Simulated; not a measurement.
# Charge state +2 of C_i (6-fold void) in C (Fd-3m), part 2 of 2

Wanted: the geometry of C_i (6-fold void) at charge +2 in C (Fd-3m), and the states that it brings. We take a cell of 128 host atoms with 1 C put in.

Plane-wave PAW DFT, PBEsol; relaxation and single points of a defect supercell at fixed charge in a uniform background.

So far. Step 2 (Relaxation, PBEsol): Among the bonds that opened: C77–C78 1.54 to 2.16 Å; C77–C70 1.54 to 2.18 Å.

## (3) Single point on the relaxed structure

Level of this step: plane-wave PAW DFT, PBEsol; single point of a charged defect supercell on the structure relaxed with PBEsol; PAW set soft_1.

The relaxed structure is kept and the sampling changed to a 2×2×2 shifted mesh. This run also reports how far each state near the gap is spread.

The sampling is now a 2×2×2 shifted mesh.

qp2.point/input.yaml reads:

```yaml
crystal:
  checkpoint: "../qp2.relax.run"
  host: checkpoint
total_charge: 2
basis:
  ecutwfc: 420
  xc_grid: 2
hamiltonian:
  xc: pbesol
  pseudopotentials: { kind: paw, paw: { folder: soft_1 }, xc_functional: pbe }
kpoints:
  mp_grid: { grid: [2, 2, 2], shift: [0.5, 0.5, 0.5] }
scf:
  occupations: { method: fermi_dirac, width: 0.01 }
  max_iter: 60
output:
  forces: true
  eigenvalues: true
  charged_corrections:
    epsilon: 5.87
    static_epsilon: 5.87
    defect_position: [0.53125, 0.15625, 0.65625]
  eigenstates: { localisation: true }
  populations: true
  band_densities: [{ bands: [v1, v1] }, { bands: [c1, c1] }]
  write_density: true
  write_potential: true
  volumetric_format: npy
checkpoint:
  read: "../qp2.relax.run"
  write: "../qp2.point.run"
  compress: false
  write_wavefunctions: false
  write_every: 100000
```

Command:

```sh
$ dft run input.yaml --threads 4 --pin off --max-ram 15073MiB --backend cpu --events-out ev --progress --plain --runs-dir out
```

Numbers of over 12 decimals in the logs are rounded to 6 here.

The program printed:

```text
[...]
crystal.checkpoint: the structure is that of <dir>, a `relax` run, at its step 23: its result, under pbesol at a charge of 2 e; 129 atoms read, 0 with a starting moment; crystal.structure_sha256 for this input is
[...]
Crystal: 129 atoms, lattice volume = 718.100 Å³
Basis set: ecut = 420 eV, 14163 PW (Γ), exchange–correlation on 144×144×144 points (8 copies of the dense FFT grid, shifted against one another)
Bands: 386, of which v1, the nominal top of the filled ones, is band 257 counted from 1 (256 counted from 0)
Symmetry: 1 space group operations
[...]
k-points: 4 of 8 (time reversal used)
[...]
iter 1 solved again at ethr=1.41e-5 eV; its pass at ethr=3.10e-3 eV (dr2=7.26e-2 eV) is discarded
[...]
SCF iter   6: F=-31837.549703 eV  HF=-31837.549703 eV  |F-HF|=3.85e-9  |Δ(HF+E_count)|=   4.08e-8  Δρ=9.18e-7  dr2=7.30e-9  ethr=1.95e-11  ⟨swp⟩=14.2  Hψ=10415  notcnv=0
SCF 1 converged in 6 iterations: F = -31837.549703 eV  dr2 = 7.30e-9
[...]
SCF converged after 6 iterations
Free energy (F): -31837.549703 eV
[...]
Internal energy: -31837.549703 eV  (E = F + TS)
E sigma→0 (E₀):  -31837.549703 eV
Fermi energy:    13.667630 eV
[...]
--- Forces (eV/Å), atoms counted from 1 ---
  atom   1  C      0.03594175     0.02197524     0.03595785
  atom   2  C     -0.03984029    -0.01118436    -0.03976712
  [... 37 atoms left out ...]
  atom  40  C      0.02981388    -0.03722521    -0.04015464
  [... 6 atoms left out ...]
  atom  47  C      0.02098403    -0.01692759     0.00306144
  atom  48  C     -0.02765055    -0.00335255    -0.05963794
  [... 21 atoms left out ...]
  atom  70  C     -0.25362330    -0.05594678    -0.24362868
  atom  71  C      0.16999976    -0.03560543     0.05515041
  atom  72  C     -0.02656324     0.03389403     0.00364782
  [... 4 atoms left out ...]
  atom  77  C     -0.03056333     0.48459749    -0.02202655
  atom  78  C      0.09062680     0.27885918     0.09067088
  atom  79  C      0.00100246    -0.02518054     0.05183084
  [... 49 atoms left out ...]
  atom 129  C      0.17859708    -0.42723366     0.16210451
  max |Σ_I F_I| component: 5.61e-6 eV/Å
--- Charged-cell corrections in eV (Makov–Payne, q = +2.000 e, ε = 5.870) ---
[...]
E_corr1          = +1.582420  (monopole, q²α_M/2εL)
[...]
--- Band table (eV) ---
[...]
[... further k-points left out ...]
--- Löwdin populations: 129 sites ---
  site symbol       q [e]
     0      C      3.9762
     1      C      3.9769
  [... 37 atoms left out ...]
    39      C      3.9816
  [... 6 atoms left out ...]
    46      C      3.9960
    47      C      3.9810
  [... 21 atoms left out ...]
    69      C      3.9634
    70      C      3.9543
    71      C      3.9856
  [... 4 atoms left out ...]
    76      C      3.7260
    77      C      3.9611
    78      C      3.9542
  [... 49 atoms left out ...]
   128      C      3.7308
  spilling = 0.003343 (of n_electrons = 514.000000)
--- Band densities, each state counted as filled ---
  window                                       electrons  max residual (eV)  cut levels
  bands: [v1, v1]                               2.000000             3.2e-9           0
  bands: [c1, c1]                               2.000000             1.2e-4           0
```

Elapsed: 2.2 min, on 4 threads of Arm Neoverse V1, shared host; peak memory 4.9 GiB; 8 min of CPU time.

In the SCF lines HF is the Harris–Foulkes energy and dr2 the Hartree energy of the density residual, in eV; the loop may stop once dr2 is under the threshold and the program's other checks hold. Hψ counts applications of the Hamiltonian.

Under PBEsol at a 2×2×2 shifted mesh the largest force component on this structure is 0.48 eV/Å, so it isn't at rest in these settings.

From eigenstates.tsv, first k-point; energies on the run's zero. The participation number counts the atoms that a state is spread over, of 129; bands count from 0.

| spin | band | energy (eV) | occupation | participation | largest share on | share |
| --- | --- | --- | --- | --- | --- | --- |
| both | 251 | 12.185 | 2.00 | 118.5 | C17 | 0.02 |
| both | 252 | 12.355 | 2.00 | 117.9 | C17 | 0.01 |
| both | 253 | 12.427 | 2.00 | 122.6 | C2 | 0.01 |
| both | 254 | 12.883 | 2.00 | 114.1 | C77 | 0.02 |
| both | 255 | 13.328 | 2.00 | 90.5 | C129 | 0.06 |
| both | 256 | 13.433 | 2.00 | 120.7 | C77 | 0.02 |
| both | 257 | 13.974 | 0.00 | 5.1 | C77 | 0.43 |
| both | 258 | 14.004 | 0.00 | 5.6 | C129 | 0.41 |
| both | 259 | 17.854 | 0.00 | 55.7 | C77 | 0.06 |
| both | 260 | 17.955 | 0.00 | 79.6 | C78 | 0.04 |
| both | 261 | 18.218 | 0.00 | 120.1 | C78 | 0.01 |

Under PBEsol at the first k-point of a 2×2×2 shifted mesh, the highest filled state is spread over 121 of 129 atoms, and the lowest empty one, 0.54 eV above it, is spread over 5 of 129 atoms.

Löwdin populations of the atoms near the centre, and their excess over far atoms of the same element, which can also hold differences between inequivalent host sites (the log counts sites from 0):

| atom | distance from the centre (Å) | electrons | excess |
| --- | --- | --- | --- |
| C129 | 0.92 | 3.731 | -0.245 |
| C78 | 1.49 | 3.961 | -0.014 |
| C70 | 1.50 | 3.963 | -0.012 |
| C79 | 1.54 | 3.954 | -0.021 |
| C72 | 1.54 | 3.986 | 0.010 |
| C71 | 1.55 | 3.954 | -0.021 |
| C77 | 2.07 | 3.726 | -0.250 |
| C47 | 2.29 | 3.996 | 0.020 |

Smooth density of the highest filled band in the bc plane at fractional x = 0.531, through the centre, with atoms of C within 0.45 Å of it.

Values in units of 1e-2 Å⁻³, 13 rows by 16 columns, each cell a mean:
```
0.5 0.1 0.2 0.4 0.5 0.2 0.2 0.4 0.5 0.2 0.1 0.3 0.6 0.2 0.1 0.3
0.4 0.3 0.1 0.1 0.5 0.4 0.1 0.1 0.5 0.3 0.1 0.1 0.5 0.3 0.1 0.1
0.5 0.9 0.9 0.9 0.6 1.0 1.2 1.0 0.5 0.9 1.1 1.1 0.6 1.0 1.0 1.0
0.3 0.2 0.3 0.4 0.3 0.2 0.4 0.7 0.6 0.2 0.3 0.7 0.6 0.2 0.2 0.3
0.2 0.1 0.2 0.2 0.3 0.1 0.0 0.1 0.6 0.3 0.0 0.1 0.6 0.3 0.0 0.1
0.3 0.5 0.5 0.5 0.3 0.4 0.4 0.3 0.3 0.7 0.6 0.6 0.4 0.6 0.5 0.5
0.4 0.2 0.1 0.1 0.1 0.2 0.2 0.5 0.4 0.3 0.5 0.8 0.5 0.3 0.4 0.7
0.4 0.2 0.0 0.2 0.3 0.2 0.1 0.1 0.4 0.1 0.0 0.1 0.7 0.2 0.0 0.1
0.3 0.6 0.4 0.2 0.3 0.3 0.2 0.2 0.3 0.6 0.3 0.3 0.5 0.8 0.5 0.3
0.4 0.5 0.8 1.0 0.5 0.7 0.6 0.6 0.5 0.6 0.6 0.7 0.5 0.7 0.9 1.0
0.6 0.2 0.0 0.2 0.5 0.1 0.1 0.1 0.5 0.2 0.0 0.2 0.6 0.2 0.1 0.2
0.4 0.6 0.3 0.2 0.5 0.5 0.2 0.1 0.3 0.5 0.3 0.2 0.5 0.5 0.3 0.2
0.6 1.1 1.4 1.4 0.7 1.1 1.3 1.2 0.7 1.0 1.2 1.3 0.7 1.1 1.2 1.2
```
Columns run along b (10.1 Å), rows up along c (10.1 Å). Atoms in or near the plane, at fractional coordinates: C at (0.00, 0.00), C at (0.06, 0.06), C at (0.00, 0.25), C at (0.06, 0.31), C at (0.00, 0.50), C at (0.04, 0.58), C at (0.99, 0.76), C at (0.06, 0.82), C at (0.25, 0.00), C at (0.31, 0.06), C at (0.25, 0.24), C at (0.32, 0.29), C at (0.31, 0.58), C at (0.24, 0.76) and more.

Smooth density of the lowest empty band in the bc plane at fractional x = 0.531, through the centre, with atoms of C within 0.45 Å of it.

Values in Å⁻³, 13 rows by 16 columns, each cell a mean:
```
0.00 0.00 0.00 0.00 0.01 0.00 0.00 0.00 0.00 0.00 0.00 0.01 0.01 0.00 0.00 0.00
0.00 0.00 0.00 0.00 0.01 0.00 0.00 0.00 0.00 0.00 0.00 0.00 0.00 0.00 0.00 0.00
0.00 0.00 0.00 0.01 0.01 0.01 0.00 0.00 0.00 0.00 0.00 0.00 0.00 0.01 0.01 0.00
0.02 0.00 0.00 0.01 0.03 0.01 0.00 0.00 0.00 0.00 0.00 0.00 0.00 0.00 0.00 0.02
0.02 0.02 0.05 0.04 0.02 0.02 0.00 0.00 0.00 0.00 0.00 0.00 0.00 0.00 0.00 0.01
0.02 0.06 0.08 0.16 0.06 0.05 0.01 0.00 0.00 0.00 0.00 0.00 0.00 0.00 0.00 0.00
0.01 0.01 0.01 0.05 0.04 0.03 0.01 0.01 0.00 0.00 0.00 0.00 0.00 0.00 0.00 0.00
0.00 0.00 0.02 0.07 0.04 0.08 0.02 0.00 0.00 0.00 0.00 0.00 0.00 0.00 0.00 0.00
0.00 0.00 0.00 0.01 0.02 0.03 0.01 0.00 0.00 0.00 0.00 0.00 0.00 0.00 0.00 0.00
0.00 0.00 0.00 0.02 0.08 0.03 0.04 0.06 0.01 0.00 0.00 0.00 0.00 0.00 0.00 0.00
0.00 0.00 0.00 0.01 0.02 0.01 0.01 0.02 0.01 0.01 0.00 0.00 0.00 0.00 0.00 0.00
0.00 0.00 0.00 0.00 0.01 0.01 0.00 0.00 0.01 0.01 0.00 0.00 0.00 0.00 0.00 0.00
0.00 0.00 0.00 0.00 0.01 0.01 0.00 0.00 0.00 0.00 0.01 0.01 0.00 0.00 0.00 0.00
```
Columns run along b (10.1 Å), rows up along c (10.1 Å). Atoms in or near the plane, at fractional coordinates: C at (0.00, 0.00), C at (0.06, 0.06), C at (0.00, 0.25), C at (0.06, 0.31), C at (0.00, 0.50), C at (0.04, 0.58), C at (0.99, 0.76), C at (0.06, 0.82), C at (0.25, 0.00), C at (0.31, 0.06), C at (0.25, 0.24), C at (0.32, 0.29), C at (0.31, 0.58), C at (0.24, 0.76) and more.

Valence density in the bc plane at fractional x = 0.531, through the centre, with atoms of C within 0.45 Å of it. It is the smooth field of the valence electrons, not physical close to the nuclei.

Ten even steps from '_' (0.2 e/Å³) to '@' (2.3 e/Å³), each cell a mean:
```
##++::....--**##++::..::==**##++::..::==**##++::....--**
**++::____..--****::____..--****::____..--****::____..--
++##==..____::++##==..____..++**==..____::++##==..____..
++##**++::::::++####==::..::==##**==::..::++####++::::::
**##************######++++++**######++++++**######******
##++======**####**====++######**++==++######**====++####
##==::....--**##++::....--**##++::..::--**##++::....--**
**++::____..--++++::____..--**++::____..--**++::____..--
++**==::::::--++**==..____..++**==..____..==##==..____::
++******************++::..::==##**==::..::==##**==::..::
****++++####%%##**++**++++++++######++++++++####**++++++
##++--::--**@@%%==::--==**####**====++**####**====++**##
##++::____::**##==..__..--**##++::....--**##++::....--**
**++::______::++==..____..--**++::____..--**++::______--
==**==..____..==**==..____..++**==..____..++##==..____..
==##**==::....==####==....::==##**==::..::==##**==::..::
**######++==--==######++--==++######++++++**######**++++
##**++==++##****************##**++==++**####**====++####
##++::..::==**##++------==**##**--....--**##++::....--**
**++::____..==##**::____..--****--____..--**++::____..--
++**==..____::++##==..____..==##++..____..++##==..____..
==##**==::..::==##**==::..::==####==::..::==##**==::..::
**######**++++**######++====++######**++++**######**++++
##**====++######**++++++######**++++**######**====++####
```
Columns run along b (10.1 Å), rows up along c (10.1 Å). Atoms in or near the plane, at fractional coordinates: C at (0.00, 0.00), C at (0.06, 0.06), C at (0.00, 0.25), C at (0.06, 0.31), C at (0.00, 0.50), C at (0.04, 0.58), C at (0.99, 0.76), C at (0.06, 0.82), C at (0.25, 0.00), C at (0.31, 0.06), C at (0.25, 0.24), C at (0.32, 0.29), C at (0.31, 0.58), C at (0.24, 0.76) and more.

From the caveats of place-levels on the PBEsol run of this state at a 2×2×2 shifted mesh, each cut to its opening words:

- charge +2: how wide its charge is, is not read beside other atoms or cores, and a band state would take no correction
- charge +2: a band-filling correction moves a carrier to the host's band edge, which changes its energy by -0.729 eV
- charge +2: the far atoms show a dipole or second moment of the defect's charge, for which the correction takes or leaves out 0.106 eV: further moments aren't read, and [...]

## (4) Results

```
charge                                                                 : +2
total moment                                                           : none, the run has no spin polarisation
energy gained in the first finished relaxation of this state as set up : 12.72 eV, from the start as set up
largest displacement from the places given at the start                : 0.92 Å
neighbours of C129                                                     : C 1.29, C 1.39, C 1.40, C 2.17, C 2.17, C 2.19, C 2.19, C 2.20, C 2.20 Å
highest filled state at the first k-point                              : spread over 121 of 129 atoms
lowest empty state at the first k-point                                : 0.54 eV above it, spread over 5 of 129 atoms
```

**Reading.** At charge +2 the cell relaxes by 12.72 eV from its start (a figure that depends in part on that start) in its first finished relaxation; after the last one (PBEsol) atoms stand up to 0.92 Å from the places given at the start; at the first k-point the highest filled state is spread over 121 of 129 atoms and the lowest empty one lies 0.54 eV above it. place-levels (PBEsol) holds charge +2 at 0 μB (lowest) and 2 μB (0.45 eV over the lowest), and puts (+2/+1) at 0.00 eV (with band filling) above the valence top, with a gap of 4.02 eV. The energy fell by 12.720 eV from the randomly displaced start; against the sites as typed, C129 ends farthest off, by 0.92 Å, once the mean shift is taken out. C129 ends 0.92 Å from where it was put, so the defect's name tells the start alone. Against a neutral run at the same places, place-levels reads the difference in charge as narrow (1.09 Å where it is widest against the cell, wide from 1.42 Å); the carrier so read can be that of either run. Under PBEsol at a 2×2×2 shifted mesh, the place-levels run that reads this state adds a band-filling term of -0.73 eV, which it does where it finds carriers beyond a band edge of the host. What this leaves open: PBEsol makes the gap too small and tends to spread out bound carriers; force components of up to 0.48 eV/Å remain in a run at the final settings.

[Logs are printed without paths, hosts, clocks, repeated set-up lines and the standing remarks that a program may print on its own settings, such as how far it seeks lower states.]

[Hosts, paths, dates, database ids (printed as entryN), source tags and the programs' standing remarks are cut or masked in the printed files.]

[A defect's name tells the site on which it was built; relaxed atoms can leave that site.]

[For some hosts the program warned that the k-mesh of the response run may be too coarse for force constants and the static dielectric constant; such warnings are not shown here.]
